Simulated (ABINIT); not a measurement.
# A GW chain in ABINIT: CaF2 (Fluorite), part 2 of 2

Wanted: ground state, empty states, screening and self-energy for CaF2 (Fluorite).

ABINIT 10.8.3; LDA and many-body steps on it, plane waves. Known limits of the many-body steps: not at the basis limit; coarse k mesh.

So far. Step 2 (Ground state): The gap is indirect, with the least direct gap 0.26 eV higher. Step 3 (Bands along the symmetry lines): The gap is 6.948 eV, as in the run before at this level.

## (4) Empty states on the mesh, 4×4×4 mesh, 42 bands

Level of this step: DFT, LDA, plane waves, norm-conserving pseudopotentials (ABINIT).

The sums over transitions need many empty states on a uniform mesh; this step solves for them.

Contents of run.abi:

```
acell 3*1.0 Angstrom
rprim 
  0.000000000000 2.731000000000 2.731000000000
  2.731000000000 0.000000000000 2.731000000000
  2.731000000000 2.731000000000 -0.000000000000
ntypat 2
znucl 20 9
natom 3
typat 1 2 2
xred 
  0.000000000000 0.000000000000 0.000000000000
  0.250000000000 0.250000000000 0.250000000000
  0.750000000000 0.750000000000 0.750000000000
pp_dirpath "pseudos"
pseudos "Ca.upf, F.upf"
ecut 36
ngkpt 4 4 4
nshiftk 1
shiftk 0 0 0
kptopt 1
chksymbreak 0
iscf -2
irdden 1
istwfk *1
nband 42
nbdbuf 4
tolwfr 1e-09
nstep 60
prtvol 0
indata_prefix "in"
outdata_prefix "out"
tmpdata_prefix "tmp"
```

On the command line:

```sh
$ OMP_NUM_THREADS=1 mpirun -n 4 abinit run.abi > log
```

Numbers of over 12 decimals in the logs are rounded to 6 here.

Log:

```text
.Version 10.8.3 of ABINIT. v10.8.2 released Aug 2026.

 Symmetries : space group Fm -3 m (#225); Bravais cF (face-center cubic)
[... echo of the input left out ...]
== DATASET  1 ==================================================================
-   mpi_nproc: 4, omp_nthreads: 1 (-1 if OMP is not activated)

--- !DatasetInfo
iteration_state: {dtset: 1, }
dimensions: {natom: 3, nkpt: 8, mband: 42, nsppol: 1, nspinor: 1, nspden: 1, mpw: 2874, }
cutoff_energies: {ecut:  36.0, pawecutdg:  -1.0, }
electrons: {nelect:   2.40000000E+01, charge:   0.00000000E+00, occopt:   1.00000000E+00, tsmear:   1.00000000E-02, }

 Real(R)+Recip(G) space primitive vectors, cartesian coordinates (Bohr,Bohr^-1):
 R(1)=  0.0000000  5.1608420  5.1608420  G(1)= -0.0968834  0.0968834  0.0968834
 R(2)=  5.1608420  0.0000000  5.1608420  G(2)=  0.0968834 -0.0968834  0.0968834
 R(3)=  5.1608420  5.1608420  0.0000000  G(3)=  0.0968834  0.0968834 -0.0968834
 Unit cell volume ucvol=  2.7491073E+02 bohr^3
 Angles (23,13,12)=  6.00000000E+01  6.00000000E+01  6.00000000E+01 degrees

 getcut: wavevector=  0.0000  0.0000  0.0000  ngfft=  40  40  40
         ecut(hartree)=     36.000   => boxcut(ratio)=   2.02912

--- Pseudopotential description ------------------------------------------------
- Ca Generated using ONCVPSP code by D. R. Hamann
- 20.00000  10.00000  180309                  znucl, zion, pspdat
12 -1012 2 -1 1724                            pspcod,pspxc,lmax,lloc,mmax
     nproj     2     2     2
  pspatm : epsatm=   12.51424511
         --- l  ekb(1:nproj) -->
             0   10.026170    0.975458
             1    2.942990    0.445396
             2   -3.490458   -1.115963
 pspatm: atomic psp has been read  and splines computed

- F Generated using ONCVPSP code by D. R. Hamann
-  9.00000   7.00000  201202                  znucl, zion, pspdat
12 -1012 2 -1 824                             pspcod,pspxc,lmax,lloc,mmax
     nproj     2     2     1
  pspatm : epsatm=    4.94580260
         --- l  ekb(1:nproj) -->
[...]
2   -2.364936
 pspatm: atomic psp has been read  and splines computed

--------------------------------------------------------------------------------

================================================================================
 prteigrs : about to open file out_EIG
 Non-SCF case, kpt    1 (  0.00000  0.00000  0.00000), residuals and eigenvalues=
  2.26E-10  3.78E-10  1.60E-10  5.18E-10  7.15E-10  6.95E-10  1.76E-10  4.70E-10
  9.25E-10  1.43E-10  1.95E-10  4.03E-10  7.11E-11  1.83E-10  2.95E-10  1.01E-10
  1.24E-10  5.41E-10  6.34E-11  2.12E-10  8.06E-10  1.81E-10  1.09E-10  1.96E-10
[...]
9.72E-06  3.86E-04
 -1.2773E+00 -6.8833E-01 -6.5831E-01 -5.8570E-01 -5.8570E-01 -5.8570E-01
 -5.1568E-02 -5.1568E-02 -5.1568E-02  1.8025E-02  1.8025E-02  1.8025E-02
  2.8283E-01  3.6068E-01  3.6068E-01  4.3939E-01  4.3939E-01  4.3939E-01
  6.3485E-01  6.3485E-01  6.3485E-01  8.5000E-01  8.8703E-01  8.8703E-01
  9.5356E-01  9.5356E-01  9.5356E-01  1.0226E+00  1.0226E+00  1.0226E+00
  1.2444E+00  1.3213E+00  1.3213E+00  1.3213E+00  1.4445E+00  1.4445E+00
  1.4445E+00  1.4851E+00  1.4851E+00  1.5629E+00  1.7229E+00  1.7259E+00
 prteigrs : prtvol=0 or 1, do not print more k-points.

--- !ResultsGS
iteration_state: {dtset: 1, }
comment   : Summary of ground state results
lattice_vectors:
- [  0.0000000,   5.1608420,   5.1608420, ]
- [  5.1608420,   0.0000000,   5.1608420, ]
- [  5.1608420,   5.1608420,  -0.0000000, ]
lattice_lengths: [   7.29853,    7.29853,    7.29853, ]
lattice_angles: [ 60.000,  60.000,  60.000, ] # degrees, (23, 13, 12)
lattice_volume:   2.7491073E+02
convergence: {deltae:  0.000E+00, res2:  0.000E+00, residm:  9.895E-10, diffor:  0.000E+00, }
etotal    :  -8.80996353E+01
entropy   :   0.00000000E+00
fermie    :   2.74869346E-02
cartesian_stress_tensor: null
pressure_GPa: null
xred      :
- [  0.0000E+00,   0.0000E+00,   0.0000E+00, Ca]
- [  2.5000E-01,   2.5000E-01,   2.5000E-01,  F]
- [  7.5000E-01,   7.5000E-01,   7.5000E-01,  F]
cartesian_forces: null
force_length_stats: {min: null, max: null, mean: null, }

 Integrated electronic density in atomic spheres:
 ------------------------------------------------
 Atom  Sphere_radius  Integrated_density
[...]
================================================================================

 ----iterations are completed or convergence reached----

 Mean square residual over all n,k,spin=   42.217E-11; max=  98.954E-11
 reduced coordinates (array xred) for    3 atoms
[...]
0.250000000000      0.250000000000      0.250000000000
       0.750000000000      0.750000000000      0.750000000000

 cartesian coordinates (angstrom) at end:
    1      0.000000     0.000000     0.000000
    2      1.365500     1.365500     1.365500
    3      4.096500     4.096500     4.096500
 length scales=  1.889726125908  1.889726125908  1.889726125908 bohr
              =  1.000000000000  1.000000000000  1.000000000000 angstroms
 prteigrs : about to open file out_EIG
 Eigenvalues (hartree) for nkpt=   8  k points:
 kpt#   1, nband= 42, wtk=  0.01563, kpt=  0.0000  0.0000  0.0000 (reduced coord)
[...]
0.95356    0.95356    0.95356    1.02255    1.02255    1.02255    1.24435    1.32130
   1.32130    1.32130    1.44455    1.44455    1.44455    1.48506    1.48506    1.56292
   1.72289    1.72586
 prteigrs : prtvol=0 or 1, do not print more k-points.

== END DATASET(S) ==============================================================
================================================================================

 -outvars: echo values of variables after computation  --------
            nband          42
             nkpt           8
          spgroup         225
 [... the other variables as echoed above ...]

 Calculation completed.
```

It took 5.1 s on 4 MPI ranks of Arm Neoverse V2, shared host; peak memory 0.28 GiB.

This step gave:

| Property | Result |
| --- | --- |
| gap | 6.948 eV |
| k of the valence top | 0.5, 0.5, 0 |
| k of the conduction bottom | 0, 0, 0 |
| least direct gap | 7.206 eV |
| k points computed | 8 |
| lowest point of the top converged band, above the valence top | 38.65 eV |

On this mesh the gap is 6.948 eV.

## (5) Screening, 4×4×4 mesh, 38 bands, screening to 106.1 eV

The RPA dielectric matrix is built and inverted for each q.

This step: RPA screening on LDA, plane waves, norm-conserving pseudopotentials.

run.abi: that of step 4 with these lines changed.

```diff
@@ -21,10 +21,11 @@
 chksymbreak 0
-iscf -2
-irdden 1
 istwfk *1
-nband 42
-nbdbuf 4
-tolwfr 1e-09
-nstep 60
-prtvol 0
+occopt 1
+irdwfk 1
+optdriver 3
+nband 38
+ecuteps 3.9
+inclvkb 2
+awtr 1
+symchi 1
 indata_prefix "in"
```

Log:

```text
.Version 10.8.3 of ABINIT. v10.8.2 released Aug 2026.

 Symmetries : space group Fm -3 m (#225); Bravais cF (face-center cubic)
[... echo of the input left out ...]
== DATASET  1 ==================================================================
-   mpi_nproc: 4, omp_nthreads: 1 (-1 if OMP is not activated)

--- !DatasetInfo
iteration_state: {dtset: 1, }
dimensions: {natom: 3, nkpt: 8, mband: 38, nsppol: 1, nspinor: 1, nspden: 1, mpw: 2874, }
cutoff_energies: {ecut:  36.0, pawecutdg:  -1.0, }
electrons: {nelect:   2.40000000E+01, charge:   0.00000000E+00, occopt:   1.00000000E+00, tsmear:   1.00000000E-02, }

 SCREENING: Calculation of the susceptibility and dielectric matrices

 Based on a program developped by R.W. Godby, V. Olevano, G. Onida, and L. Reining.
 Incorporated in ABINIT by V. Olevano, G.-M. Rignanese, and M. Torrent.
.Using double precision arithmetic ; gwpc =  8

[... cell and pseudopotentials left out ...]
--------------------------------------------------------------------------------

 ==== K-mesh for the wavefunctions ====
 Number of points in the irreducible wedge :     8
[... list of points left out ...]
 Together with 48 symmetry operations and time-reversal symmetry
 yields    64 points in the full Brillouin Zone.

 ==== Q-mesh for the screening function ====
 Number of points in the irreducible wedge :     8
[... list of points left out ...]
 Together with 48 symmetry operations and time-reversal symmetry
 yields    64 points in the full Brillouin Zone.

 setmesh: FFT mesh size selected  =    25x   25x   25
          total number of points  =        15625

 vcoul_init : cutoff-mode = AUXILIARY_FUNCTION
 q-points for optical limit:   1
     1)      0.000010    0.000020    0.000030

- screening: taking advantage of time-reversal symmetry
- Maximum band index for partially occupied states nbvw = 12
- Remaining bands to be divided among processors   nbcw = 26
- Number of bands treated by each node ~6

 Number of electrons calculated from density =   24.0000; Expected =   24.0000
 average of density, n =  0.087301
 r_s =    1.3984
 omega_plasma =   28.5013 [eV]

 calculating chi0 at frequencies [eV] :
  1    0.000000E+00    0.000000E+00
  2    0.000000E+00    2.850135E+01

--------------------------------------------------------------------------------
  q-point number  1        q = ( 0.000000, 0.000000, 0.000000) [r.l.u.]
--------------------------------------------------------------------------------
[... chi0 elements left out ...]
 For q-point:  0.000010 0.000020 0.000030
  dielectric constant =   2.2188
  dielectric constant without local fields =   2.3773

  Average fulfillment of the sum rule on Im[epsilon] for q-point    1 :     30.26  [%]
[... wings left out ...]
  q-point number  2        q = ( 0.250000, 0.000000, 0.000000) [r.l.u.]
--------------------------------------------------------------------------------
[... chi0 elements left out ...]
  Average fulfillment of the sum rule on Im[epsilon] for q-point    2 :     47.45  [%]

 [... 6 further q-points ...]
```

Elapsed: 4.9 s, on 4 MPI ranks; peak memory 0.51 GiB; 19 s of CPU time.

Numbers from this step:

```yaml
eps_infinity_with_local_fields_on_this_mesh_along_the_program_s_q_direction: 2.219
the_same_without_local_fields: 2.377
plasma_frequency: 28.50 eV
plane_waves_in_the_screening_matrix: 113
```

Local fields lower ε∞ by 7 %. On a Γ-centred mesh this coarse the value itself is usually too large, while a short band sum pulls it down.

## (6) Self-energy, 4×4×4 mesh, 38 bands, screening to 106.1 eV

The self-energy is evaluated for the states that the input lists, and the levels follow from it, in one-shot runs by the linearised quasiparticle equation.

This step: G0W0 on LDA, plane waves, norm-conserving pseudopotentials.

run.abi: that of step 5 with these lines changed.

```diff
@@ -24,8 +24,17 @@
 irdwfk 1
-optdriver 3
+optdriver 4
 nband 38
+gwcalctyp 0
+ecutsigx 36
+symsigma 1
+nkptgw 2
+kptgw 
+  0.5000000000 0.5000000000 0.0000000000
+  0.0000000000 0.0000000000 0.0000000000
+bdgw 
+  10 14
+  10 15
 ecuteps 3.9
-inclvkb 2
-awtr 1
-symchi 1
+irdscr 1
+ppmodel 1
 indata_prefix "in"
```

Log:

```text
.Version 10.8.3 of ABINIT. v10.8.2 released Aug 2026.

 Symmetries : space group Fm -3 m (#225); Bravais cF (face-center cubic)
[... echo of the input left out ...]
== DATASET  1 ==================================================================
-   mpi_nproc: 4, omp_nthreads: 1 (-1 if OMP is not activated)

--- !DatasetInfo
iteration_state: {dtset: 1, }
dimensions: {natom: 3, nkpt: 8, mband: 38, nsppol: 1, nspinor: 1, nspden: 1, mpw: 2874, }
cutoff_energies: {ecut:  36.0, pawecutdg:  -1.0, }
electrons: {nelect:   2.40000000E+01, charge:   0.00000000E+00, occopt:   1.00000000E+00, tsmear:   1.00000000E-02, }

 SIGMA: Calculation of the GW corrections

 Based on a program developped by R.W. Godby, V. Olevano, G. Onida, and L. Reining.
 Incorporated in ABINIT by V. Olevano, G.-M. Rignanese, and M. Torrent.
.Using double precision arithmetic ; gwpc =  8

[... cell and pseudopotentials left out ...]
--------------------------------------------------------------------------------

 ==== K-mesh for the wavefunctions ====
 Number of points in the irreducible wedge :     8
[... list of points left out ...]
 Together with 48 symmetry operations and time-reversal symmetry
 yields    64 points in the full Brillouin Zone.

 ==== Q-mesh for screening function ====
 Number of points in the irreducible wedge :     8
[... list of points left out ...]
 Together with 48 symmetry operations and time-reversal symmetry
 yields    64 points in the full Brillouin Zone.

 vcoul_init : cutoff-mode = AUXILIARY_FUNCTION
 q-points for optical limit:   1
     1)      0.000010    0.000020    0.000030
 setmesh: FFT mesh size selected  =    40x   40x   40
          total number of points  =        64000

 Number of electrons calculated from density =   24.0000; Expected =   24.0000
 average of density, n =  0.087301
 r_s =    1.3984
 omega_plasma =   28.5013 [eV]

 === KS Band Gaps ===
  >>>> For spin  1
   Minimum direct gap =   7.2058 [eV], located at k-point      :   0.0000  0.0000  0.0000
   Fundamental gap    =   6.9483 [eV], Top of valence bands at :   0.5000  0.5000  0.0000
                                       Bottom of conduction at :   0.0000  0.0000  0.0000
 SIGMA fundamental parameters:
 PLASMON POLE MODEL  1
 number of plane-waves for SigmaX                 2741
 number of plane-waves for SigmaC and W            113
 number of plane-waves for wavefunctions          2741
 number of bands                                    38
 number of independent spin polarizations            1
 number of spinorial components                      1
 number of k-points in IBZ                           8
 number of q-points in IBZ                           8
 number of symmetry operations                      48
 number of k-points in BZ                           64
 number of q-points in BZ                           64
 number of frequencies for dSigma/dE                 9
 frequency step for dSigma/dE [eV]                0.25
 number of omega for Sigma on real axis              0
 max omega for Sigma on real axis  [eV]           0.00
 zcut for avoiding poles [eV]                     0.10

 EPSILON^-1 parameters (SCR file):
 dimension of the eps^-1 matrix on file            113
 dimension of the eps^-1 matrix used               113
 number of plane-waves for wavefunctions          2741
 number of bands                                    38
 number of q-points in IBZ                           8
 number of frequencies                               2
 number of real frequencies                          1
 number of imag frequencies                          1

 matrix elements of self-energy operator (all in [eV])

 Perturbative Calculation

--- !SelfEnergy_ee
iteration_state: {dtset: 1, }
kpoint     : [   0.500,    0.500,    0.000, ]
spin       : 1
KS_gap     :    7.900
QP_gap     :   12.825
Delta_QP_KS:    4.925
data: !SigmaeeData |
     Band     E0 <VxcDFT>   SigX SigC(E0)      Z dSigC/dE  Sig(E)    E-E0       E
       10   0.379 -22.250 -29.925   5.316   0.812  -0.232 -24.165  -1.915  -1.536
       11   0.379 -22.250 -29.925   5.316   0.812  -0.232 -24.165  -1.915  -1.536
       12   0.748 -22.832 -30.578   5.402   0.812  -0.231 -24.736  -1.903  -1.156
       13   8.648 -13.450  -7.309  -2.691   0.876  -0.142 -10.428   3.022  11.670
       14  10.204 -15.967  -8.353  -3.112   0.873  -0.145 -12.036   3.930  14.134

--- !SelfEnergy_ee
iteration_state: {dtset: 1, }
kpoint     : [   0.000,    0.000,    0.000, ]
spin       : 1
KS_gap     :    7.206
QP_gap     :   11.042
Delta_QP_KS:    3.836
data: !SigmaeeData |
     Band     E0 <VxcDFT>   SigX SigC(E0)      Z dSigC/dE  Sig(E)    E-E0       E
       10   0.490 -22.410 -30.152   5.338   0.812  -0.231 -24.362  -1.952  -1.462
       11   0.490 -22.410 -30.152   5.338   0.812  -0.231 -24.362  -1.952  -1.462
       12   0.490 -22.410 -30.152   5.338   0.812  -0.231 -24.362  -1.952  -1.462
       13   7.696 -10.137  -5.238  -2.782   0.890  -0.123  -8.253   1.884   9.581
       14   9.815 -14.791  -7.132  -3.184   0.874  -0.144 -10.879   3.913  13.727
       15   9.815 -14.791  -7.132  -3.184   0.874  -0.144 -10.879   3.913  13.727

== END DATASET(S) ==============================================================
================================================================================

 -outvars: echo values of variables after computation  --------
           etotal      0.0000000000E+00
            nband          38
             nkpt           8
          spgroup         225
 [... the other variables as echoed above ...]

 Calculation completed.
```

Run time: 2.9 s. Hardware: 4 MPI ranks; peak memory 0.16 GiB; 11 s of CPU time.

This step gave:

```yaml
g0w0_gap_on_the_points_computed: 10.74 eV
starting_gap_on_the_mesh: 6.948 eV
k_of_the_valence_top: 0.5, 0.5, 0
k_of_the_conduction_bottom: 0, 0, 0
z_at_the_valence_top: 0.812
z_at_the_conduction_bottom: 0.89
least_direct_g0w0_gap_on_the_computed_points: 11.04 eV
```

The gap on the mesh goes from 6.95 eV to 10.74 eV, a correction of +3.79 eV.

Limits: finite bands, cutoff and mesh; coarse k mesh. v1 is the top filled band, c1 the lowest empty one. Levels before and after the correction, in eV, zero at the valence-band top of each column:

|  | conduction bottom | valence top |
| --- | --- | --- |
| Kohn-Sham | 6.95 | 0.00 |
| G0W0 | 10.74 | 0.00 |

|  | level | energy (eV) |
| --- | --- | --- |
| Kohn-Sham | (0.5 0.5 0) v3-v2 | -0.369 |
| Kohn-Sham | (0.5 0.5 0) v1 | 0.000 |
| Kohn-Sham | (0.5 0.5 0) c1 | 7.900 |
| Kohn-Sham | (0.5 0.5 0) c2 | 9.456 |
| Kohn-Sham | Γ v3-v1 | -0.257 |
| Kohn-Sham | Γ c1 | 6.948 |
| Kohn-Sham | Γ c2-c3 | 9.067 |
| G0W0 | (0.5 0.5 0) v3-v2 | -0.380 |
| G0W0 | (0.5 0.5 0) v1 | 0.000 |
| G0W0 | (0.5 0.5 0) c1 | 12.826 |
| G0W0 | (0.5 0.5 0) c2 | 15.290 |
| G0W0 | Γ v3-v1 | -0.306 |
| G0W0 | Γ c1 | 10.737 |
| G0W0 | Γ c2-c3 | 14.883 |

## (7) Where the time went

Times are wall times on 4 MPI ranks of Arm Neoverse V2, shared host, good to a factor of about two.

| step | time | share | memory (GiB) |
| --- | --- | --- | --- |
| ground state | 8 s | 25 % | 0.3 |
| bands along the symmetry lines | 11 s | 35 % | 0.3 |
| empty states on the mesh | 5.1 s | 16 % | 0.28 |
| screening | 4.9 s | 15 % | 0.51 |
| self-energy | 2.9 s | 9 % | 0.16 |

## (8) Outcome

* LDA gap: 6.95 eV, indirect
* G0W0 gap on the mesh: 10.74 eV
* GW settings: 4×4×4 mesh, 38 bands, screening to 106.1 eV, Godby-Needs plasmon pole
* known limits: not at the basis limit; coarse k mesh

In words: G0W0 moves the gap on the mesh from 6.95 eV to 10.74 eV (+3.79 eV), with Z of 0.81 and 0.89 at the edges. Local fields lower the RPA ε∞ on this mesh from 2.38 to 2.22; a Γ-centred mesh this coarse tends to raise both, most where the direct gap is narrow, while a short band sum lowers them. Only 2 of the mesh's irreducible points were corrected, so a valley elsewhere could overtake. Bands and cutoff are finite, so the gap is not at the basis limit. The miss can reach some tenths of an eV and take either sign; the mesh is an error of its own. In the G0W0 run levels were corrected at 2 k points alone, so a gap called «on the mesh» is the least over those, and an edge elsewhere would be missed. The 4×4×4 mesh is coarse for this cell, which bears on the long-range parts of exchange and screening.

[Paths, hosts, dates, memory and timing lines, banners, echoed tables and standing remarks are left out of the program output.]

[Logs are printed without paths, hosts, clocks, repeated set-up lines and the standing remarks that a program may print on its own settings, such as how far it seeks lower states.]

[Runs of the session that timed out or met a known fault of the program may be left out.]

[Hosts, paths, dates, database ids (printed as entryN), source tags and the programs' standing remarks are cut or masked in the printed files.]

[G0W0 gaps are taken among the corrected bands and points alone; a level outside them can change the order at an edge.]

[Where the unnamed code stands beside ABINIT at settings called matched, ABINIT's density can come from a denser mesh and the files from another edition; pairs whose starting gaps differed by over 0.03 eV were left out, so agreement reads better than it is.]
